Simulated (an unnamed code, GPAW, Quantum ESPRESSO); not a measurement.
# Bands by layer and vacuum level of the (110) face of bcc Ba (4-atom slab), part 2 of 7

Aim: the bands that angle-resolved photoemission would see on the (110) face of bcc Ba (4-atom slab), and the vacuum level. Spin–orbit coupling is left out of the bands unless a step names it.

unnamed code, Quantum ESPRESSO 7.5 and GPAW 26.7.0; DFT, LDA, plane-wave PAW, default files, scalar-relativistic (the session's first sound run).

So far, work function, upper face (eV): step 3 (relaxation) 2.56.

**4. Bands by layer**

The main run: bands along the zone's path, each state's share in the top and middle regions, the DOS and the planar potential.

input.yaml

```yaml
crystal:
  lattice:
    - [4.3413853492, 0.0, 0.0]
    - [-5.7885137989, 4.0930973602, 0.0]
    - [0.0, 0.0, 24.6341788823]
  atoms:
    - { symbol: Ba, position: [0.0, 0.0, 0.7036278585] }
    - { symbol: Ba, position: [0.0, 0.5, 0.57194732] }
    - { symbol: Ba, position: [0.0, 0.0, 0.42805268] }
    - { symbol: Ba, position: [0.0, 0.5, 0.2963721415] }
kpoints:
  mp_grid: { grid: [14, 14, 1] }
scf:
  occupations: { method: fermi_dirac, width: 0.05 }
  n_extra_bands: 14
hamiltonian:
  xc: lda
  pseudopotentials: { kind: paw }
output:
  forces: true
  write_potential: true
  volumetric_format: []
  efg: { contact_densities: true }
  dos:
    projected: true
    de: 0.05
    e_range: [-30, 12]
    method: { smearing: { sigma: 0.15, scheme: gaussian } }
  eigenstates:
    kpoints:
      - [0.5, 0.0, 0.0]
      - [0.45833333, 0.0, 0.0]
      - [0.41666667, 0.0, 0.0]
      - [0.375, 0.0, 0.0]
      - [0.33333333, 0.0, 0.0]
      - [0.29166667, 0.0, 0.0]
      # [... 32 more points ...]
      - [0.05, 0.05, 0.0]
      - [0.025, 0.025, 0.0]
    e_range: [-8.0, 4.0]
    unfold:
      supercell_matrix: [[1, 0, 0], [0, 1, 0], [0, 0, 1]]
      layers:
        axis: 3
        edges: [0.133996, 0.362212, 0.43416, 0.56584, 0.637788, 0.866004]
```

On the command line:

```sh
dft run input.yaml --threads 8 --pin off --max-ram 14336MiB --backend cpu --events-out ev --progress --plain --runs-dir out
```

Numbers of over 12 decimals in the logs are rounded to 6 here.

What it wrote:

```text
[...]
Crystal: 4 atoms, lattice volume = 437.742 Å³
Basis set: ecut = 420 eV, 8593 PW (Γ)
Bands: 34, of which v1, the nominal top of the filled ones, is band 20 counted from 1 (19 counted from 0)
Symmetry: 8 space group operations
[...]
k-points: 57 of 196
[...]
SCF iter   1: F=—  HF=-23117.406351 eV  |F-HF|=—  |Δ(HF+E_count)|=         —  Δρ=2.46e-3  dr2=2.16e-2  ethr=1.77e-3  ⟨swp⟩=14.6  Hψ=15059  notcnv=0  defer=14
[...]
SCF iter   7: F=-23117.404607 eV  HF=-23117.404607 eV  |F-HF|=3.63e-9  |Δ(HF+E_count)|=   3.07e-8  Δρ=1.19e-6  dr2=9.78e-9  ethr=2.50e-10  ⟨swp⟩=18.7  Hψ=14913  notcnv=0
SCF 1 converged in 7 iterations: F = -23117.404607 eV  dr2 = 9.78e-9
[...]
SCF converged after 7 iterations
Free energy (F): -23117.404607 eV
[...]
Internal energy: -23117.361030 eV  (E = F + TS)
E sigma→0 (E₀):  -23117.382819 eV
Entropy (-TS):   -0.043577 eV (-10.894 meV/atom)
Fermi energy:    2.227398 eV
[...]
--- Forces (eV/Å), atoms counted from 1 ---
  atom   1  Ba     0.00000000    -0.00000000     0.02089036
  atom   2  Ba     0.00000000     0.00000000    -0.16713465
  atom   3  Ba     0.00000000     0.00000000     0.16713465
  atom   4  Ba     0.00000000    -0.00000000    -0.02089036
  max |Σ_I F_I| component: 1.04e-17 eV/Å
[...]
atom   1  Ba V_zz =    +5.549087   η = 0.0447   by run symmetry: allowed
            electrostatic potential = -9614.547765 V   contact ρ = 2057553.669286 e/Å³
  atom   2  Ba V_zz =    -1.451554   η = 0.8793   by run symmetry: allowed
            electrostatic potential = -9614.950692 V   contact ρ = 2057549.655862 e/Å³
  atom   3  Ba V_zz =    -1.451554   η = 0.8793   by run symmetry: allowed
            electrostatic potential = -9614.950692 V   contact ρ = 2057549.655862 e/Å³
  atom   4  Ba V_zz =    +5.549087   η = 0.0447   by run symmetry: allowed
            electrostatic potential = -9614.547765 V   contact ρ = 2057553.669286 e/Å³
--- Band table (eV; the first three rows and the last of 57) ---
  k-point 0: bands = [... 16 lower, -0.3755, 0.0792, 0.7679, 1.2184, 2.6428, 2.6798, 2.8266, 2.9665, ... 10 higher]
  k-point 1: bands = [... 16 lower, -0.3030, 0.1480, 0.8331, 1.2900, 2.6580, 2.6897, 2.8304, 2.9612, ... 10 higher]
  k-point 2: bands = [... 16 lower, -0.0941, 0.3428, 1.0119, 1.4897, 2.6902, 2.6941, 2.8392, 2.9266, ... 10 higher]
  k-point 56: bands = [... 16 lower, 1.4310, 1.6820, 1.7970, 1.8337, 1.9006, 2.1444, 2.8605, 2.9120, ... 10 higher]
```

Elapsed: 26 s, on 8 threads of Arm Neoverse N1, shared host; peak memory 1.6 GiB.

Numbers from this step:

```
free energy                                    : -23117.4046 eV
energy at zero smearing                        : -23117.3828 eV
smearing term TS                               : 0.04358 eV
Fermi energy                                   : 2.227 eV
share of occupied states in no projected shell : 0.0615 of the occupied states in the window
DOS at the Fermi level                         : 5.314 states/eV/cell
work function, upper face                      : 2.561 eV
work function, lower face                      : 2.561 eV
```

A(k,E), total over k along the path and E. Zero: Fermi level.

Values in eV⁻¹, 12 rows by 16 columns, each cell a mean:
```
3.7 2.3 3.2 4.7 5.0 2.9 2.3 2.5 3.8 3.5 3.0 3.1 4.3 5.3 3.5 2.2
3.5 5.7 6.2 4.9 4.8 6.7 6.9 6.7 4.2 4.0 6.1 6.7 5.3 4.5 6.2 7.0
4.2 6.0 3.7 1.9 1.7 2.4 2.0 3.0 4.8 5.2 5.2 3.1 2.1 1.7 2.2 2.2
3.0 1.1 2.0 1.5 1.5 2.2 3.7 3.3 2.6 2.5 1.7 2.3 1.7 1.4 1.9 3.4
0.3 0.2 1.1 1.6 1.6 1.5 0.4 0.4 0.5 0.4 0.2 0.9 1.7 1.6 1.8 0.6
0.1 0.1 0.2 1.4 1.5 0.3 0.1 0.1 0.1 0.1 0.1 0.2 1.2 1.7 0.6 0.1
0.1 0.1 0.1 0.2 0.2 0.1 0.1 0.1 0.1 0.1 0.1 0.1 0.1 0.2 0.1 0.1
0.0 0.0 0.0 0.1 0.1 0.0 0.0 0.0 0.0 0.0 0.0 0.0 0.1 0.1 0.1 0.0
0.0 0.0 0.0 0.0 0.0 0.0 0.0 0.0 0.0 0.0 0.0 0.0 0.0 0.0 0.0 0.0
0.0 0.0 0.0 0.0 0.0 0.0 0.0 0.0 0.0 0.0 0.0 0.0 0.0 0.0 0.0 0.0
0.0 0.0 0.0 0.0 0.0 0.0 0.0 0.0 0.0 0.0 0.0 0.0 0.0 0.0 0.0 0.0
0.0 0.0 0.0 0.0 0.0 0.0 0.0 0.0 0.0 0.0 0.0 0.0 0.0 0.0 0.0 0.0
```
Columns: k along the path (Å⁻¹) from 0 to 4.72 (not evenly spaced); rows upwards: E (eV) from -7.7 to 2.03.

A(k,E), top over k along the path and E. Zero: Fermi level.

Values in eV⁻¹, 12 rows by 16 columns, each cell a mean:
```
1.33 0.79 0.95 1.08 1.14 0.92 0.74 0.85 1.17 1.08 0.89 0.96 1.06 1.15 1.02 0.75
0.93 1.82 1.66 1.41 1.39 1.71 1.77 1.71 1.18 1.19 1.81 1.79 1.48 1.33 1.63 1.78
1.05 1.42 1.01 0.65 0.61 0.69 0.61 0.91 1.33 1.38 1.36 0.87 0.66 0.62 0.66 0.64
0.72 0.26 0.54 0.34 0.32 0.63 0.93 0.80 0.65 0.60 0.37 0.62 0.40 0.27 0.53 0.89
0.07 0.05 0.28 0.50 0.50 0.39 0.10 0.09 0.11 0.08 0.05 0.22 0.51 0.48 0.48 0.13
0.03 0.02 0.05 0.36 0.38 0.07 0.03 0.03 0.03 0.03 0.02 0.04 0.28 0.45 0.13 0.03
0.02 0.01 0.02 0.04 0.05 0.02 0.02 0.02 0.02 0.02 0.01 0.02 0.04 0.05 0.03 0.02
0.01 0.01 0.01 0.02 0.02 0.01 0.01 0.01 0.01 0.01 0.01 0.01 0.02 0.02 0.01 0.01
0.01 0.01 0.01 0.01 0.01 0.01 0.01 0.01 0.01 0.01 0.01 0.01 0.01 0.01 0.01 0.01
0.01 0.01 0.01 0.01 0.01 0.01 0.01 0.01 0.01 0.01 0.01 0.01 0.01 0.01 0.01 0.01
0.00 0.00 0.00 0.01 0.01 0.00 0.00 0.00 0.00 0.00 0.00 0.00 0.01 0.01 0.00 0.00
0.00 0.00 0.00 0.00 0.00 0.00 0.00 0.00 0.00 0.00 0.00 0.00 0.00 0.00 0.00 0.00
```
Columns: k along the path (Å⁻¹) from 0 to 4.72 (not evenly spaced); rows upwards: E (eV) from -7.7 to 2.03.

A(k,E), middle over k along the path and E. Zero: Fermi level.

Values in eV⁻¹, 12 rows by 16 columns, each cell a mean:
```
0.56 0.38 0.55 1.12 1.19 0.41 0.33 0.32 0.65 0.59 0.59 0.47 0.95 1.33 0.59 0.31
0.88 1.05 1.35 0.89 0.85 1.49 1.57 1.54 0.89 0.82 1.20 1.49 1.03 0.75 1.33 1.60
0.83 1.38 0.65 0.21 0.18 0.41 0.39 0.51 0.92 1.03 1.05 0.57 0.27 0.15 0.36 0.40
0.71 0.29 0.42 0.38 0.38 0.47 0.79 0.75 0.56 0.57 0.47 0.50 0.41 0.34 0.43 0.73
0.06 0.05 0.26 0.30 0.30 0.33 0.10 0.09 0.14 0.09 0.05 0.23 0.29 0.32 0.34 0.14
0.02 0.02 0.06 0.32 0.34 0.08 0.03 0.02 0.03 0.02 0.02 0.04 0.28 0.35 0.16 0.03
0.01 0.01 0.02 0.04 0.05 0.02 0.01 0.01 0.01 0.01 0.01 0.01 0.03 0.05 0.02 0.01
0.01 0.01 0.01 0.01 0.01 0.01 0.01 0.01 0.01 0.01 0.01 0.01 0.01 0.01 0.01 0.01
0.01 0.01 0.01 0.01 0.01 0.01 0.01 0.01 0.01 0.01 0.01 0.01 0.01 0.01 0.01 0.01
0.00 0.00 0.00 0.00 0.01 0.00 0.00 0.00 0.00 0.00 0.00 0.00 0.00 0.01 0.00 0.00
0.00 0.00 0.00 0.00 0.00 0.00 0.00 0.00 0.00 0.00 0.00 0.00 0.00 0.00 0.00 0.00
0.00 0.00 0.00 0.00 0.00 0.00 0.00 0.00 0.00 0.00 0.00 0.00 0.00 0.00 0.00 0.00
```
Columns: k along the path (Å⁻¹) from 0 to 4.72 (not evenly spaced); rows upwards: E (eV) from -7.7 to 2.03.

Peaks of A(k,E) at the labelled points: for each region the eleven nearest the zero at most, each over 6 % of that point's highest, and the highest may be left out; weight and spread sum the levels within three half widths or 0.3 eV, so near peaks share levels. Peaks of the spectral function, the first 40 of 77 rows:

| point | weight on | E (eV) | A (1/eV) | weight near the peak | rms spread of levels (eV) |
| --- | --- | --- | --- | --- | --- |
| (½,0) | total | -0.4 | 7.785 | 6 | 0.216 |
| (½,0) | total | 0.66 | 4.786 | 2 | 0.026 |
| (½,0) | total | 1.2 | 3.634 | 3 | 0.177 |
| (½,0) | total | 1.46 | 4.226 | 3 | 0.177 |
| (½,0) | total | 1.56 | 4.195 | 4 | 0.28 |
| (½,0) | total | 1.98 | 5.036 | 4 | 0.272 |
| (½,0) | top | -0.4 | 1.809 | 1.499 | 0.22 |
| (½,0) | top | 0.66 | 1.028 | 0.398 | 0.026 |
| (½,0) | top | 1.44 | 1.591 | 1.122 | 0.17 |
| (½,0) | top | 1.98 | 1.568 | 1.26 | 0.273 |
| (½,0) | middle | -0.76 | 0.928 | 1.161 | 0.171 |
| (½,0) | middle | -0.42 | 1.788 | 1.228 | 0.192 |
| (½,0) | middle | 0.66 | 1.631 | 0.747 | 0.026 |
| (½,0) | middle | 1.16 | 0.414 | 0.227 | 0.195 |
| (½,0) | middle | 1.98 | 1.124 | 0.923 | 0.255 |
| Γ | total | -2.6 | 2.43 | 1 | 0 |
| Γ | total | -2.16 | 2.511 | 2 | 0.227 |
| Γ | total | -1.46 | 2.556 | 1 | 0 |
| Γ | total | -1.02 | 2.524 | 2 | 0.225 |
| Γ | total | 0.48 | 6.033 | 4 | 0.128 |
| Γ | total | 1.3 | 5.423 | 4 | 0.206 |
| Γ | total | 1.74 | 7.603 | 5 | 0.191 |
| Γ | top | -2.6 | 0.5 | 0.186 | 0 |
| Γ | top | -2.14 | 0.881 | 0.374 | 0 |
| Γ | top | -1.46 | 0.767 | 0.315 | 0 |
| Γ | top | -1.02 | 0.416 | 0.452 | 0.207 |
| Γ | top | 0.46 | 2.295 | 1.492 | 0.131 |
| Γ | top | 1.3 | 1.085 | 0.736 | 0.188 |
| Γ | top | 1.74 | 1.478 | 1.041 | 0.202 |
| Γ | middle | -2.6 | 0.708 | 0.32 | 0 |
| Γ | middle | -1.46 | 0.642 | 0.261 | 0 |
| Γ | middle | -1.02 | 0.669 | 0.538 | 0.225 |
| Γ | middle | 0.62 | 0.638 | 0.289 | 0.086 |
| Γ | middle | 1.28 | 1.604 | 0.908 | 0.156 |
| Γ | middle | 1.74 | 2.023 | 1.358 | 0.19 |
| (0,½) | total | -0.8 | 5.464 | 4 | 0.135 |
| (0,½) | total | -0.56 | 5.535 | 4 | 0.135 |
| (0,½) | total | 0.68 | 8.232 | 6 | 0.149 |
| (0,½) | total | 1.16 | 5.939 | 4 | 0.15 |
| (0,½) | total | 2.08 | 4.77 | 2 | 0 |

The DOS has structure finer than the step of the table below, so its rows give means over 2 eV, whole bins alone (the curve runs from -30.0 to 1.82 eV). Peaks (eV: height): total -29.2: 14.2, -14.4: 29.4, -13.9: 29.8, 0.5: 16.1; Ba 5d* 0.5: 15.4; Ba 6s -0.8: 4.14; Ba 6p -0.9: 0.0967; Ba 5p -14.4: 29.2, -13.9: 29.6.

* holds the states left over by the projection beside any projected weight of its own. Table of DOS by E, zero at the Fermi level; means over each step; values in states/eV/cell:

| E (eV) | total | Ba 5d* | Ba 6s | Ba 6p | Ba 5p | Ba 5s |
| --- | --- | --- | --- | --- | --- | --- |
| -28 | 2.18 | 0 | 0.0309 | 0 | 1.7e-4 | 2.15 |
| -26 | 0 | 0 | 0 | 0 | 0 | 0 |
| -24 | 0 | 0 | 0 | 0 | 0 | 0 |
| -22 | 0 | 0 | 0 | 0 | 0 | 0 |
| -20 | 0 | 0 | 0 | 0 | 0 | 0 |
| -18 | 0 | 0 | 0 | 0 | 0 | 0 |
| -16 | 0 | 0 | 0 | 0 | 0 | 0 |
| -14 | 12.0 | 0 | 0.0779 | 0 | 11.9 | 0 |
| -12 | 0 | 0 | 0 | 0 | 0 | 0 |
| -10 | 0 | 0 | 0 | 0 | 0 | 0 |
| -8 | 0 | 0 | 0 | 0 | 0 | 0 |
| -6 | 0 | 0 | 0 | 0 | 0 | 0 |
| -4 | 0 | 0 | 0 | 0 | 0 | 0 |
| -2 | 1.05 | 0.0492 | 0.975 | 0.0295 | 0 | 0 |
| 0 | 8.42 | 6.31 | 2.07 | 0.0414 | 0 | 0 |

Simulated valence spectra by photon energy, shown to 13 eV, since a deeper line would dwarf them at some energies; the 100 % can be that line's tail at the edge; this run's widths, added to any smearing of the DOS itself: Gaussian 0.45 eV, Lorentzian 0.05 eV. The intensity by binding energy, zero at the Fermi level; values in % of the maximum within 13 eV:

| binding energy (eV) | 21.2 eV | 60 eV | 900 eV | 1486.7 eV | 5414.7 eV |
| --- | --- | --- | --- | --- | --- |
| -1.0 | 0.431 | 0.474 | 0.517 | 0.537 | 0.603 |
| -0.5 | 2.39 | 2.35 | 2.36 | 2.35 | 2.15 |
| 0.0 | 63.3 | 60.8 | 59.5 | 58.5 | 49.9 |
| 0.5 | 76.1 | 82.8 | 85.3 | 87.3 | 98.0 |
| 1.0 | 19.6 | 30.7 | 35.4 | 39.0 | 62.3 |
| 1.5 | 3.65 | 10.6 | 13.4 | 15.7 | 30.4 |
| 2.0 | 1.09 | 5.52 | 7.34 | 8.78 | 18.2 |
| 2.5 | 0.378 | 2.09 | 2.95 | 3.54 | 7.40 |
| 3.0 | 0.121 | 0.324 | 0.466 | 0.547 | 0.984 |
| 3.5 | 0.0741 | 0.155 | 0.242 | 0.283 | 0.441 |
| 4.0 | 0.0538 | 0.126 | 0.214 | 0.254 | 0.392 |
| 4.5 | 0.0410 | 0.112 | 0.207 | 0.248 | 0.383 |
| 5.0 | 0.0324 | 0.107 | 0.210 | 0.253 | 0.393 |
| 5.5 | 0.0262 | 0.106 | 0.220 | 0.267 | 0.417 |
| 6.0 | 0.0217 | 0.109 | 0.236 | 0.289 | 0.451 |
| 6.5 | 0.0182 | 0.115 | 0.258 | 0.318 | 0.498 |
| 7.0 | 0.0155 | 0.125 | 0.288 | 0.356 | 0.558 |
| 7.5 | 0.0134 | 0.139 | 0.326 | 0.404 | 0.634 |
| 8.0 | 0.0117 | 0.157 | 0.376 | 0.467 | 0.733 |
| 8.5 | 0.0103 | 0.181 | 0.441 | 0.548 | 0.861 |
| 9.0 | 0.00912 | 0.214 | 0.527 | 0.656 | 1.03 |
| 9.5 | 0.00814 | 0.260 | 0.644 | 0.802 | 1.26 |
| 10.0 | 0.00731 | 0.323 | 0.808 | 1.01 | 1.58 |
| 10.5 | 0.00660 | 0.416 | 1.05 | 1.31 | 2.05 |
| 11.0 | 0.00599 | 0.561 | 1.42 | 1.78 | 2.78 |
| 11.5 | - | 0.802 | 2.05 | 2.56 | 4.01 |
| 12.0 | - | 1.25 | 3.24 | 4.05 | 6.34 |
| 12.5 | - | 2.29 | 6.02 | 7.53 | 11.8 |

Maxima picked by a test of local sharpness, so broad peaks and shoulders can be missing; peaks within 0.45 eV of a curve's cut are left out. Valence peaks, by row:

| photon energy (eV) | binding energy (eV) | height (% of the maximum within 13 eV) | main shell | its share (%) |
| --- | --- | --- | --- | --- |
| 21.2 | 0.25 | 100 | Ba 5d* | 98.87 |
| 60 | 29.1 | 247.3 | Ba 5s | 99.76 |
| 60 | 14.2 | 686.4 | Ba 5p | 99.87 |
| 60 | 0.3 | 100 | Ba 5d* | 83.75 |
| 900 | 28.95 | 700.9 | Ba 5s | 99.86 |
| 900 | 14.05 | 1633 | Ba 5p | 99.93 |
| 900 | 0.3 | 100 | Ba 5d* | 77.59 |
| 1487 | 28.95 | 859.1 | Ba 5s | 99.86 |
| 1487 | 14.05 | 2041 | Ba 5p | 99.93 |
| 1487 | 0.3 | 100 | Ba 5d* | 72.72 |
| 5415 | 28.95 | 1897 | Ba 5s | 99.87 |
| 5415 | 14.05 | 3183 | Ba 5p | 99.9 |
| 5415 | 0.4 | 100 | Ba 6s | 65.78 |

From the Fermi level. Planar mean, electrostatic potential against z:

| z (Å) | planar mean, electrostatic potential (eV) |
| --- | --- |
| 0 | 2.56 |
| 1 | 2.56 |
| 2 | 2.56 |
| 3 | 2.55 |
| 4 | 2.48 |
| 5 | 2.10 |
| 6 | 0.176 |
| 7 | -7.50 |
| 8 | -4.08 |
| 9 | 1.09 |
| 10 | -5.44 |
| 11 | -6.20 |
| 12 | 1.25 |
| 13 | -0.353 |
| 14 | -7.91 |
| 15 | -1.88 |
| 16 | 0.698 |
| 17 | -7.12 |
| 18 | -4.79 |
| 19 | 1.26 |
| 20 | 2.31 |
| 21 | 2.52 |
| 22 | 2.55 |
| 23 | 2.56 |
| 24 | 2.56 |

Sums over each group's atoms; left-over states aren't shared out by site. Site centres, by row:

| group | element | shell | occupied states | centre of occupied part (eV) | centre up to the window's top (eV) |
| --- | --- | --- | --- | --- | --- |
| layer 1 | Ba | 5s | 1.977 | -29.15 | -29.15 |
| layer 1 | Ba | 6s | 1.396 | -1.679 | -1.258 |
| layer 1 | Ba | 5p | 5.964 | -14.27 | -14.27 |
| layer 1 | Ba | 6p | 0.02683 | -0.9792 | -0.6992 |
| layer 2 | Ba | 5s | 1.971 | -28.75 | -28.75 |
| layer 2 | Ba | 6s | 1.434 | -1.899 | -1.617 |
| layer 2 | Ba | 5p | 5.952 | -13.88 | -13.88 |
| layer 2 | Ba | 6p | 0.03659 | -1.035 | -0.7884 |
| layer 3 | Ba | 5s | 1.971 | -28.75 | -28.75 |
| layer 3 | Ba | 6s | 1.434 | -1.899 | -1.617 |
| layer 3 | Ba | 5p | 5.952 | -13.88 | -13.88 |
| layer 3 | Ba | 6p | 0.03659 | -1.035 | -0.7884 |
| other layers | Ba | 5s | 1.977 | -29.15 | -29.15 |
| other layers | Ba | 6s | 1.396 | -1.679 | -1.258 |
| other layers | Ba | 5p | 5.964 | -14.27 | -14.27 |
| other layers | Ba | 6p | 0.02683 | -0.9792 | -0.6992 |

Recipe: projected DOS times atomic cross section and asymmetry factor (linear light, 0° from the polarisation), occupied states only, Fermi edge at 77 K, a Lorentzian width of 0.05 eV growing by 0 eV per eV of binding energy, and a resolution of 0.45 eV. Each atom is damped by exp[−depth/(λ cos θ)], θ = 0° from the normal, λ from the universal curve. Curves are cut 10 eV under the photon energy, above any shell that the free atom's threshold puts out of reach, or at the lower edge of the window: 11.2 eV at 21.2 eV, 30 eV at 60 eV, 30 eV at 900 eV, 30 eV at 1486.7 eV and 30 eV at 5414.7 eV. A star in tables and legends marks shells that hold the states left over by the projection (6.2 % of the filled ones), a stand-in for orbitals that the files don't project on. Matrix elements of the solid and inelastic losses aren't modelled, nor non-dipole terms, which matter above 3 keV.

Share of each shell in the spectrum's area (%), by photon energy:

| shell | 21.2 eV | 60 eV | 900 eV | 1486.7 eV | 5414.7 eV |
| --- | --- | --- | --- | --- | --- |
| Ba 5s | 0.0 | 21.5 | 26.5 | 26.3 | 33.8 |
| Ba 6s | 2.4 | 3.1 | 1.7 | 1.7 | 2.2 |
| Ba 5p | 0.0 | 68.0 | 68.9 | 69.8 | 63.3 |
| Ba 5d* | 97.4 | 7.4 | 2.8 | 2.1 | 0.6 |

Regions along c: top from 15.7 to 21.3 Å, middle from 10.7 to 13.9 Å. The middle region lies between layers and holds no atom.

States with weight above 0.08 nearest the zero at (½,0) of the zone, within the window kept, -2.6 to 2.1 eV (levels that the program groups as degenerate share a row):

| E (eV) | weight, total | weight, top | weight, middle |
| --- | --- | --- | --- |
| -0.80 | 1.00 | 0.21 | 0.28 |
| -0.55 | 1.00 | 0.35 | 0.14 |
| -0.43 | 1.00 | 0.17 | 0.35 |
| -0.39 | 1.00 | 0.16 | 0.24 |
| -0.33 | 1.00 | 0.30 | 0.15 |
| -0.08 | 1.00 | 0.31 | 0.07 |
| 0.63 | 1.00 | 0.22 | 0.41 |
| 0.69 | 1.00 | 0.18 | 0.33 |
| 1.18 | 1.00 | 0.33 | 0.08 |
| 1.42 | 1.00 | 0.43 | 0.04 |

States with weight above 0.08 nearest the zero at Γ of the zone, within the window kept, -2.6 to 2.1 eV (levels that the program groups as degenerate share a row):

| E (eV) | weight, total | weight, top | weight, middle |
| --- | --- | --- | --- |
| -1.46 | 1.00 | 0.32 | 0.26 |
| -1.01 | 1.00 | 0.14 | 0.28 |
| 0.41 | 1.00 | 0.42 | 0.03 |
| 0.45 | 1.00 | 0.44 | 0.01 |
| 0.60 | 1.00 | 0.25 | 0.20 |
| 0.74 | 1.00 | 0.38 | 0.06 |
| 1.24 | 1.00 | 0.10 | 0.39 |
| 1.31 | 1.00 | 0.25 | 0.28 |
| 1.62 | 1.00 | 0.25 | 0.25 |
| 1.74 | 1.00 | 0.13 | 0.28 |

States with weight above 0.08 nearest the zero at (0,½) of the zone, within the window kept, -2.6 to 2.1 eV (levels that the program groups as degenerate share a row):

| E (eV) | weight, total | weight, top | weight, middle |
| --- | --- | --- | --- |
| -0.81 | 2.00 | 0.37 | 0.64 |
| -0.54 | 2.00 | 0.66 | 0.20 |
| 0.52 | 2.00 | 0.73 | 0.38 |
| 0.69 | 2.00 | 0.34 | 0.57 |
| 0.89 | 2.00 | 0.43 | 0.43 |
| 1.19 | 2.00 | 0.63 | 0.43 |
| 2.09 | 2.00 | 0.73 | 0.14 |

States with weight above 0.08 nearest the zero at (½,½) of the zone, within the window kept, -2.6 to 2.1 eV (levels that the program groups as degenerate share a row):

| E (eV) | weight, total | weight, top | weight, middle |
| --- | --- | --- | --- |
| -0.81 | 2.00 | 0.37 | 0.64 |
| -0.54 | 2.00 | 0.66 | 0.20 |
| 0.52 | 2.00 | 0.73 | 0.38 |
| 0.69 | 2.00 | 0.34 | 0.57 |
| 0.89 | 2.00 | 0.43 | 0.43 |
| 1.19 | 2.00 | 0.63 | 0.43 |
| 2.09 | 2.00 | 0.73 | 0.14 |

The largest force component on a free atom is 0.021 eV/Å, so the atoms are at rest for these settings too. At the Fermi level the DOS is 5.31 states/eV a cell.

(Continued in part 3 of 7.)

[Logs are printed without paths, hosts, clocks, repeated set-up lines and the standing remarks that a program may print on its own settings, such as how far it seeks lower states.]

[Hosts, paths, dates, database ids (printed as entryN), source tags and the programs' standing remarks are cut or masked in the printed files.]

[Maps of the electrostatic potential energy from the unnamed code leave out the sawtooth potential of an applied field or a dipole correction, so their vacuum need not be flat; work functions include it.]
